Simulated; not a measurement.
# Where H_i (6-fold void) puts its levels in the gap of Na3ScF6 (P2_1/c)

Charge states of H_i (6-fold void) in Na3ScF6 (P2_1/c), set against the band edges. Model: a cell of 80 host atoms with 1 H put in.

Main program and level: unnamed code; place-levels on LDA runs: charge-transition levels and formation energies with image-charge correction and potential alignment at the atomic sites.

**1. The starting structure**

The cell holds 81 atoms: 24 Na, 8 Sc, 48 F and 1 H. Its edges and angles: a = 14.420 Å, b = 9.704 Å, c = 14.420 Å, α = 131.2°, β = 133.5°, γ = 78.7°. It derives from Na3ScF6 (space group P2_1/c). Nearest the centre at fractional (0.247, 0.262, 0.075): H81 at 0.00 Å, F73 at 1.92 Å, F57 at 1.93 Å, Na6 at 1.95 Å, F33 at 1.95 Å, Na22 at 1.97 Å, F41 at 2.00 Å, Na14 at 2.66 Å.

The host's dielectric constants go in as inputs: (2.12, 2.10, 2.11) for the electrons alone, principal values (6.13, 7.03, 30.48) with the ions, computed on the host (DFPT, PBEsol, on the LDA cell), and a cell off the functional's own equilibrium shifts the ionic part.

The cell's shortest repeat is 9.7 Å.

**2. What was run first**

Levels follow from differences of total energies between charge states, each relaxed by itself.

Each atom starts 0.05 Å or so off its site in a random direction. Forces are taken at the zone centre alone. The cell holds 1 electron more than the neutral one, with a uniform background that keeps it neutral on the whole.

One of the inputs; charge, spin and start change from state to state.

The input, qm1.relax_smeared/input.yaml:

```yaml
crystal:
  lattice:
    - [-10.68146621, 5.68821058, 7.84193655]
    - [0.17200666, -5.68821058, 7.85997114]
    - [10.68146621, 5.68821058, -7.84193655]
  atoms:
    - { symbol: Na, position: [0.34966578, 0.27038731, 0.35974352] }
    - { symbol: Na, position: [0.34966578, 0.77038731, 0.85974352] }
[... 3 atom lines left out ...]
    - { symbol: Na, position: [0.08935622, 0.97961269, 0.82927847] }
[... 7 atom lines left out ...]
    - { symbol: Na, position: [0.41064378, 0.52038731, 0.17072153] }
[... 6 atom lines left out ...]
    - { symbol: Na, position: [0.25, 0.0, 0.75] }
    - { symbol: Na, position: [0.25, 0.5, 0.25] }
[... 2 atom lines left out ...]
    - { symbol: Sc, position: [0.0, 0.25, 0.75] }
[... 1 atom line left out ...]
    - { symbol: Sc, position: [0.5, 0.25, 0.25] }
[... 5 atom lines left out ...]
    - { symbol: F, position: [0.18432817, 0.41876504, 0.02098419] }
[... 7 atom lines left out ...]
    - { symbol: F, position: [0.31567183, 0.08123496, 0.97901581] }
    - { symbol: F, position: [0.31567183, 0.58123496, 0.47901581] }
[... 6 atom lines left out ...]
    - { symbol: F, position: [0.06253933, 0.04486632, 0.6629523] }
    - { symbol: F, position: [0.06253933, 0.54486632, 0.1629523] }
[... 3 atom lines left out ...]
    - { symbol: F, position: [0.11808598, 0.70513368, 0.76767301] }
[... 2 atom lines left out ...]
    - { symbol: F, position: [0.43746067, 0.45513368, 0.3370477] }
[... 8 atom lines left out ...]
    - { symbol: F, position: [0.34829856, 0.83201458, 0.413991] }
[... 4 atom lines left out ...]
    - { symbol: F, position: [0.58197642, 0.41798542, 0.26628398] }
[... 1 atom line left out ...]
    - { symbol: F, position: [0.15170144, 0.16798542, 0.086009] }
[... 3 atom lines left out ...]
    - { symbol: F, position: [0.41802358, 0.08201458, 0.23371602] }
[... 1 atom line left out ...]
    - { symbol: F, position: [0.91802358, 0.08201458, 0.73371602] }
[... 1 atom line left out ...]
    - { symbol: H, position: [0.24675, 0.2619, 0.075462] }
  host:
    repeats: [1, 1, 1]
    atoms:
      - { symbol: Na, position: [0.34966578, 0.27038731, 0.35974352] }
      - { symbol: Na, position: [0.34966578, 0.77038731, 0.85974352] }
      # ... 78 more atoms of the perfect host
total_charge: -1
basis:
  ecutwfc: 420
  xc_grid: 2
hamiltonian:
  xc: lda
kpoints:
  mp_grid: { grid: [1, 1, 1] }
scf:
  occupations: { method: fermi_dirac, width: 0.01 }
  max_iter: 80
output:
  forces: true
  charged_corrections:
    epsilon: [2.12, 2.1, 2.11]
    static_epsilon: [[7.51, 0.0, -5.63], [0.0, 7.03, 0.0], [-5.63, 0.0, 29.1]]
    defect_position: [0.24675, 0.2619, 0.075462]
relax:
  f_tol: 0.01
  max_steps: 80
  random_displacement: { amplitude: 0.05, seed: 4227 }
checkpoint:
  write: "../qm1.relax_smeared.run"
  compress: false
  write_wavefunctions: true
  write_every: 100000
```

Launch:

```
> dft run input.yaml --threads 4 --pin off --max-ram 7536MiB --backend cpu --events-out ev --progress --plain --runs-dir out
```

The run of this state that the levels use, under LDA:

The input, qm1.point/input.yaml:

```yaml
crystal:
  checkpoint: "../qm1.relax_smeared.run"
  host: checkpoint
total_charge: -1
basis:
  ecutwfc: 420
  xc_grid: 2
hamiltonian:
  xc: lda
kpoints:
  mp_grid: { grid: [1, 1, 1] }
scf:
  occupations: { method: fermi_dirac, width: 0.01 }
  max_iter: 80
output:
  forces: true
  eigenvalues: true
  charged_corrections:
    epsilon: [2.12, 2.1, 2.11]
    static_epsilon: [[7.51, 0.0, -5.63], [0.0, 7.03, 0.0], [-5.63, 0.0, 29.1]]
    defect_position: [0.24675, 0.2619, 0.075462]
  eigenstates: { localisation: true }
  populations: true
  band_densities: [{ bands: [v1, v1] }, { bands: [c1, c1] }]
  write_density: true
  write_potential: true
  volumetric_format: npy
  elf: true
checkpoint:
  write: "../qm1.point.run"
  compress: false
  write_wavefunctions: false
  write_every: 100000
```

Relaxations under LDA at the zone centre alone; times on 4 threads of Arm Neoverse V1, shared host:

| charge | moment (μB) | occupations | outcome | steps | largest displacement against the far atoms (Å) | time |
| --- | --- | --- | --- | --- | --- | --- |
| −1 | 0 | fermi-dirac | converged | 12 | 0.92 | 1.9 min |
| 0 | 1 | fermi-dirac | converged | 14 | 0.80 | 4.2 min |

Single points under LDA at the zone centre alone; times on 4 threads of Arm Neoverse V1, shared host:

| charge | moment (μB) | occupations | outcome | time |
| --- | --- | --- | --- | --- |
| −1 | 0 | fermi-dirac | converged | 20 s |
| 0 | 1 | fermi-dirac | converged | 50 s |

Distances (Å) from H81 to the nearest atoms after relaxation with LDA:

| charge | moment (μB) | 1. | 2. | 3. | 4. | 5. | 6. |
| --- | --- | --- | --- | --- | --- | --- | --- |
| −1 | 0 | Sc 1.92 | Na 2.10 | Na 2.14 | F 2.23 | F 2.29 | Na 2.32 |
| 0 | 1 | F 1.94 | F 1.98 | Na 2.23 | F 2.26 | Na 2.36 | Na 2.45 |

**3. place-levels, LDA**

A charged cell interacts with its images and the background, and its potential has another zero than the host's. place-levels removes the first by a point-charge model, screened by the static dielectric constant since the ions have relaxed around the charge, and the second by comparing potentials at atoms far from the defect.

The host is a run of the defect-free crystal in the same cutoffs, grids and k-points, so that basis and sampling errors cancel in part in the differences. Its band edges come from a run of the primitive cell that searches the zone for them. Chemical potentials are energies per atom of H (H2 molecule), run with the same functional and cutoff.

The input, levels.point.yaml:

```yaml
host:
  run: host.point.run
  levels_from: { run: edges.point.run }
states: [qm1.point.run, q0_M1.point.run]
geometry_from:
  qm1.point.run: qm1.relax_smeared.run
  q0_M1.point.run: q0_M1.relax_smeared.run
  host.point.run: host.relax.run
chemical_potentials:
  H:
    energy: -15.478237
    dataset: "<sha256 of the dataset>"
```

Launch:

```
> dft place-levels levels.point.yaml -- --threads 4 --pin off --max-ram 7536MiB
```

Numbers of over 12 decimals in the logs are rounded to 6 here.

The program printed:

```text
(0/-1) 4.023 eV above the valence edge, 3.098 eV under the conduction edge
formation energy of charge 0: +2.595 eV with the Fermi level at the valence edge
formation energy of charge -1: +6.618 eV with the Fermi level at the valence edge
  edges by lda of host.levels_from (edges.point.run), its mesh sampled to repeats of 28.44 Å (the valence edge +0.001 eV and the conduction edge -0.000 eV from those of the host's own run), gap 7.121 eV; the host is sampled to repeats of 9.70 Å
  the defect's cells are sampled to repeats of 9.70 Å, like sampling
  charge 0: +0.000 eV for its dipole among its images, +0.010 omitted
  charge -1: -90147.8603 eV with its correction of +0.125 eV, at epsilon [[7.51, 0, -5.63], [0, 7.03, 0], [-5.63, 0, 29.1]], aligned at sites: +0.0537 eV, mean over 39 atomic sites at or beyond 4.85 Å from the defect at [0.2468, 0.2619, 0.0755], with [...]
  of states[1] (q0_M1.point.run): its only k-point is the zone centre, where a defect's energies can be off by tenths of an eV or more: see "From the zone centre to a mesh" in the quickstart; [...]
  of states[0] (qm1.point.run): how wide its charge is, is not read beside other atoms or cores, and a band state would take no correction. [...]
```

It took 0.21 s on 4 threads of Arm Neoverse V1, shared host.

Levels between the charges placed, in eV above the valence top:

|  | gap (eV) | (0/−1) |
| --- | --- | --- |
| LDA | 7.12 | 4.02 |

Corrections by state:

| charge | moment (μB) | image terms and alignment (eV) | band filling (eV) | ε used | over the lowest of its charge, as the program ranks them, band filling apart (eV) |
| --- | --- | --- | --- | --- | --- |
| 0 | 1.0 | 0.000 | - | - | 0.000 |
| −1 | 0.0 | 0.125 | - | principal values (6.13, 7.03, 30.48) | 0.000 |

From the program's caveats on the states, each cut to its opening words:

- charge 0 (1 μB), −1: its only k-point is the zone centre, where a defect's energies can be off by tenths of an eV or more
- charge 0 (1 μB): its displacements don't fall off away from the defect: farther atoms stand 0.042 Å off the host's places
- charge 0 (1 μB): it set out from the moments of a save, which an earlier run chose
- charge 0 (1 μB): flagged: stability check not made
- charge −1: how wide its charge is, is not read beside other atoms or cores, and a band state would take no correction
- charge −1: its displacements don't fall off away from the defect: farther atoms stand 0.049 Å off the host's places

Chemical potentials of the elements' reference phases, run alike. Formation energy by charge state (elemental references; gap 7.12 eV):

| charge | at valence top (eV) | at conduction bottom (eV) | correction included (eV) |
| --- | --- | --- | --- |
| 0 | 2.60 | 2.60 | 0.00 |
| −1 | 6.62 | -0.50 | 0.12 |

Fermi level (eV), lowest formation energy (eV) and a bar from the least value:
```
     0.00       2.60 ##############################
     0.65       2.60 ##############################
     1.29       2.60 ##############################
     1.94       2.60 ##############################
     2.59       2.60 ##############################
     3.23       2.60 ##############################
     3.89       2.60 ##############################
     4.53       2.08 #########################
     5.18       1.44 ###################
     5.83       0.79 #############
     6.47       0.14 ######
     7.12      -0.50
```

The lowest state changes at 4.02 eV (0/−1) above the valence top. The formation energy turns negative for some Fermi levels (elemental references), which would push the Fermi level away from there.

**4. What a wrong or other choice does**

The levels are placed again with one choice changed, to see how much they rest on it.

levels.try0.yaml is levels.point.yaml with these lines changed:

```diff
+epsilon: [2.12, 2.1, 2.11]
+static_epsilon: [2.12, 2.1, 2.11]
```

Launch:

```
> dft place-levels levels.try0.yaml -- --threads 4 --pin off --max-ram 7536MiB
```

The program printed:

```text
(0/-1) 4.569 eV above the valence edge, 2.552 eV under the conduction edge
formation energy of charge 0: +2.595 eV with the Fermi level at the valence edge
formation energy of charge -1: +7.165 eV with the Fermi level at the valence edge
[...]
[... the lines on each state left out ...]
```

The job ended after 0.21 s (4 threads of Arm Neoverse V1, shared host).

The change: the electronic dielectric constant for relaxed ions.

Levels in eV above the valence top; the changed ones are not the defect's:

|  | gap (eV) | (0/−1) |
| --- | --- | --- |
| changed | 7.12 | 4.57 |
| as set up | 7.12 | 4.02 |

The largest shift is 0.55 eV.

**5. Outcome**

```
gap of the host                                                             : 7.12 eV (LDA)
level (0/minus 1)                                                           : 4.02 eV above the valence top
lowest of the charges placed, just above the valence top (0.02 eV)          : 0
lowest of the charges placed, just below the conduction bottom (0.02 eV)    : −1
lowest formation energy at mid-gap of the charges run, elemental references : 2.60 eV
```

**Reading.** Of the charges placed (−1 and 0), the lowest changes at 4.02 eV (0/−1) above the valence top, in a gap of 7.12 eV. Charges above 0 and below −1 were not placed, so these runs say nothing of levels that involve them. States placed: 0 at 1 μB; −1 at 0 μB. Other spin states or structures, where not listed, weren't placed. At charge −1 the atom put in ends up to 0.9 Å from its starting place, so the name tells the start alone and the levels can join different sites. H is taken at its element; compounds, which aren't counted here, bound the chemical potentials and would shift these formation energies. Limits: sampling at the zone centre alone can move energies of charged and open-shell states by tenths of an eV or more in cells of this size; LDA makes the gap too small and tends to spread out bound carriers; where a gas molecule sets a chemical potential or the host's formation energy, its binding is uncorrected.

[Logs are printed without paths, hosts, clocks, repeated set-up lines and the standing remarks that a program may print on its own settings, such as how far it seeks lower states.]

[Hosts, paths, dates, database ids (printed as entryN), source tags and the programs' standing remarks are cut or masked in the printed files.]

[Where a table of states has a column of steps, it counts the stored structures, which are thinned; the runs took as many ionic steps or more.]

[A defect's name tells the site on which it was built; relaxed atoms can leave that site.]

[For some hosts the program warned that the k-mesh of the response run may be too coarse for force constants and the static dielectric constant; such warnings are not shown here.]
